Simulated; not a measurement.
# Li_i (8-fold void) in LiF (Fm-3m), charge −1, part 2 of 2

Aim: the structure, spin and electronic states of Li_i (8-fold void) in LiF (Fm-3m) with charge −1. The model is a cell of 54 host atoms with 1 Li put in.

Plane-wave PAW DFT, PBEsol and HSE06; relaxation and single points of a defect supercell at fixed charge in a uniform background.

So far: Starting point; Relaxing the atoms, PBEsol.

## (3) Relaxing the atoms, HSE06

Level of this step: plane-wave PAW DFT, HSE06; relaxation of all atoms of a supercell at fixed charge in a uniform background; PAW set soft_1.

A change of functional changes the forces, most of all where a carrier localises, so the structure is relaxed again under HSE06.

The sampling is now the zone centre alone.

qm1.hrelax/input.yaml reads:

```yaml
crystal:
  checkpoint: "../qm1.relax.run"
  host: checkpoint
total_charge: -1
basis:
  ecutwfc: 420
  xc_grid: 2
hamiltonian:
  xc: hse06
  pseudopotentials: { kind: paw, paw: { folder: soft_1 } }
kpoints:
  mp_grid: { grid: [1, 1, 1] }
scf:
  occupations: { method: fixed }
  max_iter: 80
output:
  forces: true
  charged_corrections:
    epsilon: 2.09
    static_epsilon: 9.46
    defect_position: [0.083333, 0.75, 0.75]
relax:
  f_tol: 0.03
  max_steps: 40
  escape_saddle: false
checkpoint:
  read: "../qm1.relax.run"
  write: "../qm1.hrelax.run"
  compress: false
  write_wavefunctions: true
  write_every: 100000
```

Command:

```sh
$ dft run input.yaml --threads 8 --pin off --max-ram 18841MiB --backend cpu --events-out ev --progress --plain --runs-dir out
```

Numbers of over 12 decimals in the logs are rounded to 6 here.

Output:

```text
[...]
Warning: checkpoint.read: hamiltonian.xc differs: saved pbesol, current hse06; the SCF iterates under this deck's functional from the saved state
crystal.checkpoint: the structure is that of <dir>, a `relax` run, at its step 17: its result, under pbesol at a charge of -1 e; 55 atoms read, 0 with a starting moment; this deck's functional is hse06; crystal.structure_sha256 for this input is
exact exchange: scf.exx.singularity resolves to wigner_seitz, which cuts the screened interaction at the faces of the exchange supercell's Wigner-Seitz cell, so that each pair interacts once, at the shortest of its separations (the periodic images that this [...]
[...]
davidson cushion auto → on  (no smearing: the cushion is to keep the highest requested band from converging to the state above it; pin scf.eigensolver.cushion to override)
Crystal: 55 atoms, lattice volume = 434.138 Å³
Basis set: ecut = 420 eV, 8441 PW (Γ), exchange–correlation on 120×120×120 points (8 copies of the dense FFT grid, shifted against one another)
Bands: 192, of which v1, the nominal top of the filled ones, is band 137 counted from 1 (136 counted from 0)
Symmetry: 1 space group operations
[...]
k-points: 1
[...]
iter 1 solved again at ethr=2.20e-4 eV; its pass at ethr=1.00e-1 eV (dr2=6.02e-1 eV) is discarded
[...]
SCF iter   7: F=-27625.780841 eV  HF=-27625.780841 eV  |F-HF|=3.84e-8  |Δ(HF+E_count)|=   2.43e-7  Δρ=6.34e-6  dr2=8.95e-8  ethr=1.57e-9  ⟨swp⟩=4.0  Hψ=517  notcnv=0
SCF 1 converged in 7 iterations: F = -27625.780841 eV  dr2 = 8.95e-8
[...]
Exchange kernel: α = 0.2500, screened, ω = 0.2079 Å⁻¹, Wigner–Seitz truncation, v(0) = 756.1773 eV·Å³, q-mesh 1×1×1, nearest image of the exchange supercell L = 8.50 Å, pair-density grid 36×36×36, without the augmentation charges, whose exchange is taken in [...]
Frozen-core exchange: fock
[...]
SCF iter   6: F=-27624.498252 eV  HF=-27624.498286 eV  |F-HF|=3.39e-5  |Δ(HF+E_count)|=   1.25e-4  Δρ=7.13e-5  dr2=2.29e-5  ethr=1.58e-7  ⟨swp⟩=4.0  Hψ=523  notcnv=0
SCF 2 stopped early in 6 iterations: F = -27624.498252 eV  dr2 = 2.29e-5
  Residual-converged pass: ⟨swp⟩=4.0  Hψ=525  notcnv=0  max |occ|·‖R‖ = 6.1e-6 eV (tolerance 6.7e-6 eV)  dr2=2.32e-5  dr2_onsite=1.38e-6  max |Δocc| = 0.0e0
hybrid outer 1: dexx = +7.207e-2 eV, tail = 1.66e-4 eV
SCF iter   1: F=—  HF=-27624.500148 eV  |F-HF|=—  |Δ(HF+E_count)|=         —  Δρ=4.80e-5  dr2=8.81e-6  ethr=3.04e-7  ⟨swp⟩=4.0  Hψ=458  notcnv=0
[...]
SCF iter   4: F=-27624.500152 eV  HF=-27624.500152 eV  |F-HF|=5.22e-8  |Δ(HF+E_count)|=   3.70e-7  Δρ=5.02e-6  dr2=8.18e-8  ethr=1.89e-10  ⟨swp⟩=4.0  Hψ=567  notcnv=0
SCF 3 converged in 4 iterations: F = -27624.500152 eV  dr2 = 8.18e-8
[...]
hybrid outer 2: dexx = +4.248e-6 eV, tail = 2.06e-7 eV, Δε = 2.85e-3 eV (about 1.08e-4 eV left of the loop's levels), ΔF = 4.65e-3 eV/Å (tail 2.06e-3)
relax step   1: F+E_penalty+E_count = -27624.50015288 eV  Δ(F+E_penalty+E_count) = +0.000e0 eV  max|allowed force component| = 1.224e-1 eV/Å  Δτ_max = 0.0000 Å  (17 SCF iters, accepted)
[...]
relax step   2: F+E_penalty+E_count = -27624.50726253 eV  Δ(F+E_penalty+E_count) = -7.110e-3 eV  max|allowed force component| = 7.028e-2 eV/Å  Δτ_max = 0.0085 Å  (10 SCF iters, dr2 threshold 9.36e-7 eV, accepted)
[...]
relax step   3: F+E_penalty+E_count = -27624.51285227 eV  Δ(F+E_penalty+E_count) = -5.590e-3 eV  max|allowed force component| = 1.813e-2 eV/Å  Δτ_max = 0.0148 Å  (11 SCF iters, accepted)
hybrid SCF converged: 2 outer / 11 inner (+0 warm-up), last move |dexx| = 4.80e-6 eV, tail = 1.44e-7 eV
Stability not checked: this state was not tested for a lower state beside it, because the functional holds exact exchange (a hybrid, or Hartree-Fock), whose exchange loop this test does not read (fock_operator; see scf.lower_state_search)
Free energy (F): -27624.512852 eV
[...]
Internal energy: -27624.512852 eV  (E = F + TS)
E sigma→0 (E₀):  -27624.512852 eV
Fermi energy:    9.139492 eV
[...]
--- Forces (eV/Å), atoms counted from 1 ---
  atom   1  Li    -0.00074814    -0.00216504    -0.00217982
  atom   2  F      0.00502138     0.00249979     0.00256399
  [... 2 atoms left out ...]
  atom   5  Li     0.00537166    -0.00108468     0.00545850
  [... 6 atoms left out ...]
  atom  12  F      0.00432840    -0.01789599     0.00506697
  atom  13  Li     0.00533298     0.00542050    -0.00095241
  [... 2 atoms left out ...]
  atom  16  F      0.00430866     0.00541523    -0.01771534
  atom  17  Li     0.01565931     0.01545528     0.01572344
  atom  18  F      0.01139108     0.01233928     0.01230875
  [... 16 atoms left out ...]
  atom  35  Li     0.00010806     0.00497096     0.00534656
  [... 13 atoms left out ...]
  atom  49  Li    -0.00114279    -0.00024231     0.00082400
  [... 4 atoms left out ...]
  atom  54  F     -0.01734724     0.00560275     0.00554844
  atom  55  Li    -0.01468846    -0.01608892    -0.01616352
  max |Σ_I F_I| component: 2.23e-4 eV/Å
--- Charged-cell corrections in eV (Makov–Payne, q = -1.000 e, ε = 9.460) ---
[...]
E_corr1          = +0.290309  (monopole, q²α_M/2εL)
[...]
--- Band table (eV) ---
[...]
guard bands above this table: 18 of the run's 192 bands. The solve was not asked for them (output.publish_guard_bands: true or output.eigenvalues: true publishes all)
--- Relaxed structure (3 steps of the walk, 3 accepted, 0 SCFs on fresh bases) ---
  F+E_penalty+E_count = -27624.51285227 eV   max|allowed force component| = 1.813e-2 eV/Å
  atoms:
    - { symbol: Li, position: [0.002203, 0.003272, 0.003124] }
    - { symbol: F, position: [0.169936, 0.167595, 0.167442] }
    [... 2 atoms left out ...]
    - { symbol: Li, position: [-0.001038, 0.022668, 0.664606] }
    [... 6 atoms left out ...]
    - { symbol: F, position: [0.193118, 0.507225, 0.859286] }
    - { symbol: Li, position: [-0.001042, 0.664750, 0.022521] }
    [... 2 atoms left out ...]
    - { symbol: F, position: [0.193095, 0.859450, 0.507056] }
    - { symbol: Li, position: [-0.049559, 0.615817, 0.615684] }
    - { symbol: F, position: [0.173230, 0.839296, 0.839140] }
    [... 16 atoms left out ...]
    - { symbol: Li, position: [0.357046, 0.664545, 0.664414] }
    [... 13 atoms left out ...]
    - { symbol: Li, position: [0.680519, 0.667752, -0.010714] }
    [... 4 atoms left out ...]
    - { symbol: F, position: [0.841026, 0.858853, 0.858696] }
    - { symbol: Li, position: [0.054259, 0.719616, 0.719461] }
```

It took 33 s on 8 threads of Arm Neoverse V2, shared host; peak memory 0.99 GiB.

The steps of the relaxation:

```csv
step,energy less that of the first step (eV),largest force component (eV/Å)
1,0.0000,0.1224
2,-0.0071,0.0703
3,-0.0127,0.0181
```

The atoms that moved most (Å):

```csv
atom,dx,dy,dz,length
F18,0.013,0.013,0.013,0.023
F46,-0.013,-0.013,-0.013,0.022
F54,0.013,0.012,0.012,0.021
F16,0.012,0.011,0.012,0.020
F52,-0.012,-0.012,-0.011,0.020
F48,-0.012,-0.011,-0.012,0.020
F10,-0.012,-0.012,-0.011,0.020
F12,0.012,0.012,0.011,0.020
```

The largest force component ends at 0.0181 eV/Å, within the tolerance of 0.03 eV/Å. The energy fell by 0.01 eV.

Neighbours of Li55 at the end:

```csv
atom,distance (Å)
F16,1.786
F12,1.786
F54,1.788
Li17,2.161
Li35,2.207
Li5,2.209
Li13,2.209
F18,2.487
```

## (4) Single point on the relaxed structure

This run also reports how far each state near the gap is spread.

qm1.hyb/input.yaml reads:

```yaml
crystal:
  checkpoint: "../qm1.hrelax.run"
  host: checkpoint
total_charge: -1
basis:
  ecutwfc: 420
  xc_grid: 2
hamiltonian:
  xc: hse06
  pseudopotentials: { kind: paw, paw: { folder: soft_1 } }
kpoints:
  mp_grid: { grid: [1, 1, 1] }
scf:
  occupations: { method: fixed }
  max_iter: 80
output:
  forces: true
  charged_corrections:
    epsilon: 2.09
    static_epsilon: 9.46
    defect_position: [0.083333, 0.75, 0.75]
  eigenvalues: true
  eigenstates: { localisation: true }
  populations: true
checkpoint:
  read: "../qm1.hrelax.run"
  write: "../qm1.hyb.run"
  compress: false
  write_wavefunctions: false
  write_every: 100000
```

Output:

```text
[...]
Crystal: 55 atoms, lattice volume = 434.138 Å³
Basis set: ecut = 420 eV, 8441 PW (Γ), exchange–correlation on 120×120×120 points (8 copies of the dense FFT grid, shifted against one another)
Bands: 192, of which v1, the nominal top of the filled ones, is band 137 counted from 1 (136 counted from 0)
Symmetry: 1 space group operations
[...]
k-points: 1
[...]
Stability of the state it starts from, as read at its close in the unpolarized treatment: not read, because the functional holds exact exchange (a hybrid, or Hartree-Fock), whose exchange loop this test does not read (fock_operator)
[...]
Frozen-core exchange: fock
[...]
SCF iter   2: F=-27624.512852 eV  HF=-27624.512852 eV  |F-HF|=2.73e-8  |Δ(HF+E_count)|=   1.59e-8  Δρ=2.28e-6  dr2=3.25e-8  ethr=3.23e-11  ⟨swp⟩=5.0  Hψ=533  notcnv=0
SCF 1 converged in 2 iterations: F = -27624.512852 eV  dr2 = 3.25e-8
[...]
atom  49  Li    -0.00115785    -0.00022652     0.00083586
  [... 4 atoms left out ...]
  atom  54  F     -0.01667683     0.00637554     0.00639376
  atom  55  Li    -0.01474524    -0.01600666    -0.01613725
  max |Σ_I F_I| component: 1.58e-5 eV/Å
--- Charged-cell corrections in eV (Makov–Payne, q = -1.000 e, ε = 2.090 of the electrons, 9.460 with the ions) ---
[...]
E_corr1          = +1.314032  (monopole, q²α_M/2εL)
  F Makov-Payne    = n/a  (the rows are of the electrons' constant alone; dft place-levels tells what screens the charge)
[...]
--- Band table (eV) ---
[...]
--- Löwdin populations: 55 sites ---
  site symbol       q [e]
     0     Li      2.2136
     1      F      7.7476
  [... 2 atoms left out ...]
     4     Li      2.2232
  [... 6 atoms left out ...]
    11      F      7.7607
    12     Li      2.2232
  [... 2 atoms left out ...]
    15      F      7.7607
    16     Li      2.6599
    17      F      7.7464
  [... 16 atoms left out ...]
    34     Li      2.2234
  [... 13 atoms left out ...]
    48     Li      2.2551
  [... 4 atoms left out ...]
    53      F      7.7604
    54     Li      2.6598
  spilling = 0.005719 (of n_electrons = 274.000000)
[key lines of the parts left out:]
Free energy (F): -27624.512852 eV
Fermi energy:    9.139513 eV
```

It took 12 s on 8 threads; peak memory 1 GiB; 78 s of CPU time.

States next to the filling edge at the first k-point, on the run's own zero (eigenstates.tsv). The participation number counts the atoms that a state is spread over, of 55; bands count from 0.

```csv
spin,band,energy (eV),occupation,participation,largest share on,share
both,131,-0.481,2.00,17.4,F30,0.10
both,132,-0.426,2.00,14.2,F10,0.11
both,133,-0.386,2.00,11.0,F54,0.17
both,134,-0.385,2.00,11.0,F12,0.13
both,135,-0.285,2.00,16.0,F10,0.11
both,136,9.139,2.00,10.9,Li17,0.19
both,137,11.381,0.00,45.1,F20,0.05
both,138,11.745,0.00,21.3,Li3,0.09
both,139,11.745,0.00,21.3,Li33,0.09
both,140,12.496,0.00,42.2,F18,0.05
both,141,12.576,0.00,41.8,F38,0.04
```

Under HSE06 at the zone centre alone, the highest filled state is spread over 11 of 55 atoms, and the lowest empty one, 2.24 eV above it, is spread over 45 of 55 atoms.

Valence electrons by atom (Löwdin), nearest atoms first, with the excess over far atoms of the same element, which can also hold differences between inequivalent host sites (the log counts sites from 0):

```csv
atom,distance from the centre (Å),electrons,excess
Li55,0.62,2.660,0.444
F54,1.73,7.760,0.010
F12,1.74,7.761,0.011
F16,1.74,7.761,0.011
F18,1.86,7.746,-0.004
Li13,1.89,2.223,0.008
Li5,1.89,2.223,0.008
Li35,1.90,2.223,0.008
```

## (5) Single point

The energy is taken again at one point at (¼, ¼, ¼), on the same structure.

The sampling is now one point at (¼, ¼, ¼).

qm1.hybq/input.yaml, as its differences from qm1.hyb/input.yaml of step 4:

```diff
@@ -11,3 +11,3 @@
 kpoints:
-  mp_grid: { grid: [1, 1, 1] }
+  mp_grid: { grid: [1, 1, 1], shift: [0.25, 0.25, 0.25] }
 scf:
@@ -22,7 +22,5 @@
   eigenvalues: true
-  eigenstates: { localisation: true }
-  populations: true
 checkpoint:
   read: "../qm1.hrelax.run"
-  write: "../qm1.hyb.run"
+  write: "../qm1.hybq.run"
   compress: false
```

Output:

```text
[...]
Warning: kpoints.mp_grid.shift: disabling space-group detection — at a shift other than 0 and half a step a hybrid functional's run that is held to the crystal's symmetry can end above its lowest state, and by default nothing tells of it, so the full k-mesh [...]
[...]
Crystal: 55 atoms, lattice volume = 434.138 Å³
Basis set: ecut = 420 eV, 8441 PW (Γ), exchange–correlation on 120×120×120 points (8 copies of the dense FFT grid, shifted against one another)
Bands: 192, of which v1, the nominal top of the filled ones, is band 137 counted from 1 (136 counted from 0)
Symmetry: 1 space group operations
k-points: 1
[...]
SCF iter   5: F=-27625.902481 eV  HF=-27625.902501 eV  |F-HF|=2.00e-5  |Δ(HF+E_count)|=   4.02e-4  Δρ=1.74e-4  dr2=9.12e-5  ethr=3.43e-8  ⟨swp⟩=4.0  Hψ=905  notcnv=0
SCF 1 stopped early in 5 iterations: F = -27625.902481 eV  dr2 = 9.12e-5
[...]
Frozen-core exchange: fock
[...]
E sigma→0 (E₀):  -27624.635359 eV
Fermi energy:    9.249566 eV
[...]
--- Forces (eV/Å), atoms counted from 1 ---
  atom   1  Li    -0.00229660     0.00140037     0.00139693
  atom   2  F      0.01189342     0.00516699     0.00520068
  [... 2 atoms left out ...]
  atom   5  Li    -0.01779222    -0.00194968    -0.01751197
  [... 6 atoms left out ...]
  atom  12  F      0.02064697     0.04928204     0.02101603
  atom  13  Li    -0.01787946    -0.01757522    -0.00183940
  [... 2 atoms left out ...]
  atom  16  F      0.02056154     0.02125786     0.04933709
  atom  17  Li     0.02519951     0.02575495     0.02590040
  atom  18  F      0.01168382     0.01280134     0.01276931
  [... 16 atoms left out ...]
  atom  35  Li    -0.00089222    -0.01848510    -0.01812772
  [... 13 atoms left out ...]
  atom  49  Li    -0.02013692    -0.00016304     0.01978845
  [... 4 atoms left out ...]
  atom  54  F      0.04917236     0.02111131     0.02113384
  atom  55  Li    -0.02512926    -0.02579787    -0.02600531
  max |Σ_I F_I| component: 5.91e-5 eV/Å
[...]
E_corr1          = +1.314032  (monopole, q²α_M/2εL)
[...]
--- Band table (eV) ---
[...]
[key lines of the parts left out:]
Free energy (F): -27624.635359 eV
```

Wall time 32 s (8 threads); peak memory 1.2 GiB; 3.9 min of CPU time.

Under HSE06 at one point at (¼, ¼, ¼) the largest force component on this structure is 0.05 eV/Å. Filled and empty levels lie 2.30 eV apart.

From the caveats of place-levels on the HSE06 run of this state at one point at (¼, ¼, ¼), each cut to its opening words:

- charge −1: how wide its charge is, is not read beside other atoms or cores, and a band state would take no correction
- charge −1: its alignment with the host at atomic sites is doubtful: a part of the defect, Li at [0.9504, 0.6158, 0.6157], stands 2.79 Å off the defect's place or the [...]
- charge −1: its alignment with the host at atomic sites is doubtful: the mean over the far sites moves by -0.0833 eV from their farther parts to their nearer, more than [...]
- charge −1: its displacements don't fall off away from the defect: farther atoms stand 0.033 Å off the host's places

## (6) Summary of results

```
charge                                                                 : −1
total moment                                                           : none, the run has no spin polarisation
energy gained in the first finished relaxation of this state as set up : 3.11 eV, from the start as set up
largest displacement from the places given at the start (HSE06)        : 1.06 Å, counted against the far atoms
neighbours of Li55 (HSE06)                                             : F 1.79, F 1.79, F 1.79, Li 2.16, Li 2.21, Li 2.21, Li 2.21 Å
correction by place-levels, image charge and alignment (HSE06)         : 0.17 eV
highest filled state at the first k-point                              : spread over 11 of 55 atoms
lowest empty state at the first k-point                                : 2.24 eV above it, spread over 45 of 55 atoms
```

**Reading.** At charge −1 the cell relaxes by 3.11 eV from its start (a figure that depends in part on that start) in its first finished relaxation; after the last one (HSE06) atoms stand up to 1.06 Å from the places given at the start; at the first k-point the highest filled state is spread over 11 of 55 atoms and the lowest empty one lies 2.24 eV above it. place-levels (HSE06) holds charge −1 at 0 μB, and puts (0/−1) at 10.33 eV (no change of the lowest state) above the valence top, with a gap of 11.55 eV. The energy fell by 3.113 eV from the randomly displaced start; against the sites as typed, Li17 ends farthest off, by 1.04 Å, once the mean shift is taken out. Li55 ends 0.64 Å from where it was put, so the defect's name tells the start alone. Under HSE06, from the first step to the last the energy fell by 0.013 eV, and the largest move was 0.023 Å (F18 and 1 other atom alike). Limits: one k-point off the zone centre stands for the whole zone; the images are only 8.5 Å apart.

[Logs are printed without paths, hosts, clocks, repeated set-up lines and the standing remarks that a program may print on its own settings, such as how far it seeks lower states.]

[Hosts, paths, dates, database ids (printed as entryN), source tags and the programs' standing remarks are cut or masked in the printed files.]

[A defect's name tells the site on which it was built; relaxed atoms can leave that site.]

[For some hosts the program warned that the k-mesh of the response run may be too coarse for force constants and the static dielectric constant; such warnings are not shown here.]
